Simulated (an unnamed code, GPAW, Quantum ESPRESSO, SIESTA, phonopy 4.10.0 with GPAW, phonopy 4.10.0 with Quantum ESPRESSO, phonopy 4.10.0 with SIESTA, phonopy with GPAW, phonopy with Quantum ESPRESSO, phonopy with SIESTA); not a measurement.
# ZrO2 (Cubic zirconia): modes at Γ in several programs

Wanted: relaxed cell and Γ modes of ZrO2 (Cubic zirconia), from more than one program.

Method: DFT PBE, scalar-relativistic, plane waves, PAW (first level), in the unnamed code.

The database entry behind the starting cell differs from later determinations by our own check (about 0.5 % short), so it need not match the best structure at ambient conditions.

**1. The structure**

The structure is cubic, space group Fm-3m (No. 225). The conventional cell has a = 5.070 Å, b = 5.070 Å, c = 5.070 Å, α = 90.00°, β = 90.00°, γ = 90.00°. Nearest to Zr lie 8 O at 2.20 Å. O has 4 Zr at 2.20 Å nearest. Farther neighbours and most contacts between anions are not listed.

Structure file:

```cif
data_structure
_symmetry_space_group_name_H-M 'Fm-3m'
_symmetry_Int_Tables_number 225
_cell_length_a 5.0700
_cell_length_b 5.0700
_cell_length_c 5.0700
_cell_angle_alpha 90.000
_cell_angle_beta 90.000
_cell_angle_gamma 90.000
_cell_volume 130.32
loop_
_atom_site_label
_atom_site_type_symbol
_atom_site_symmetry_multiplicity
_atom_site_Wyckoff_symbol
_atom_site_fract_x
_atom_site_fract_y
_atom_site_fract_z
_atom_site_occupancy
Zr1 Zr 4 a 0.00000 0.00000 0.00000 1
O1 O 8 c 0.75000 0.25000 0.75000 1
```

**2. A probe with smearing**

A cheap run with smearing and empty bands tells whether the crystal has a gap, which sets the smearing width and the k meshes later on.

File input.yaml:

```yaml
crystal:
  lattice:
    - [-2.535, 0.0, 2.535]
    - [0.0, 2.535, 2.535]
    - [-2.535, 2.535, 0.0]
  atoms:
    - { symbol: Zr, position: [0.0, 0.0, 0.0] }
    - { symbol: O, position: [0.75, 0.75, 0.75] }
    - { symbol: O, position: [0.25, 0.25, 0.25] }
kpoints:
  mp_grid: { grid: [6, 6, 6] }
hamiltonian:
  xc: pbe
scf:
  occupations: { method: gaussian, width: 0.1 }
output:
  forces: true
  stress: true
  eigenvalues: true
```

Started as:

```console
> dft run input.yaml --threads 2 --pin off --max-ram 5120MiB --backend cpu --events-out ev --progress --plain --runs-dir out
```

Then come: relaxation; tight relaxation; linear response in the unnamed code; relaxing the cell, Quantum ESPRESSO PBE; forces on displaced atoms, Quantum ESPRESSO PBE (own cell); force constants by phonopy, Quantum ESPRESSO PBE (own cell); side by side: unnamed-code PBE and Quantum ESPRESSO PBE GBRV ultrasoft 45 (own cell); forces on displaced atoms, GPAW PBE; force constants by phonopy, GPAW PBE; side by side: unnamed-code PBE and GPAW PBE 400; displaced cells, SIESTA PBE DZP; from forces to phonons, SIESTA PBE DZP; side by side: unnamed-code PBE and SIESTA PBE DZP; the ladder. Settings of the main run: cutoff 420 eV, 8×8×8 k-mesh, fixed occupations.

What does the calculation give for the highest and lowest optical mode, unnamed-code PBE?

With unnamed-code PBE the optical modes of ZrO2 (Cubic zirconia) at the zone centre run from 220 to 549 cm⁻¹, so it is stable at Γ. Without the LO-TO term the highest polar mode is the transverse one. In the first level's cell, GPAW PBE 400 misses unnamed-code PBE by 4.1 %, and SIESTA PBE DZP, the farthest, misses it by 6.2 % of its highest frequency (root mean square). Each in its own relaxed cell, Quantum ESPRESSO PBE GBRV ultrasoft 45 misses unnamed-code PBE by 0.15 % of its highest frequency (root mean square).

```
volume per atom                                                                    : 11.2 Å³
gap on the k-mesh                                                                  : 3.32 eV
highest and lowest optical mode, unnamed-code PBE                                        : 549 and 220 cm⁻¹
highest and lowest optical mode, Quantum ESPRESSO PBE GBRV ultrasoft 45 (own cell) : 550 and 219 cm⁻¹
highest and lowest optical mode, GPAW PBE 400                                      : 518 and 227 cm⁻¹
highest and lowest optical mode, SIESTA PBE DZP                                    : 567 and 264 cm⁻¹
highest optical zone-centre mode (no LO-TO term) (first level)                     : 548.7 cm⁻¹
```

Of the further levels Quantum ESPRESSO PBE GBRV ultrasoft 45 (own cell) and GPAW PBE 400 stand closest, 4.2 % apart by the same measure. Where modes are paired by rank, a crossing of modes can hide larger changes than these shares show. No row of the table has an imaginary mode at the zone centre; other wavevectors were not solved. No LO-TO term was added to the displaced-cell results, so polar modes near Γ lack their splitting. These are harmonic frequencies at zero temperature: anharmonic shifts and linewidths and thermal expansion are left out.

Measured cost of this study's runs, whether or not they are used above (PBE, ZrO2, 3 atoms), on shared hosts:

| program | run | k-mesh | cutoff | basis | supercell | hardware | wall time |
| --- | --- | --- | --- | --- | --- | --- | --- |
| unnamed code | SCF | 6×6×6 | 420 eV | – | – | 2 threads of Intel Xeon Platinum 8375C at 2.90GHz (Ice Lake) | 2.2 s |
| unnamed code | cell relaxation | 6×6×6 | 420 eV | – | – | 2 threads of Intel Xeon Platinum 8375C at 2.90GHz (Ice Lake) | 2.1 s |
| unnamed code | cell relaxation | 8×8×8 | 420 eV | – | – | 2 threads of Intel Xeon Platinum 8375C at 2.90GHz (Ice Lake) | 1.1 s |
| unnamed code | DFPT phonons | 8×8×8 | 420 eV | – | – | 2 threads of Intel Xeon Platinum 8375C at 2.90GHz (Ice Lake) | 9.7 s |

[Host names and launcher messages were left out of these logs when they were recorded.]

[Logs are printed without paths, hosts, clocks, repeated set-up lines and the standing remarks that a program may print on its own settings, such as how far it seeks lower states.]

[Hosts, paths, dates, database ids (printed as entryN), source tags and the programs' standing remarks are cut or masked in the printed files.]

[This study's Quantum ESPRESSO runs used version 7.5.]
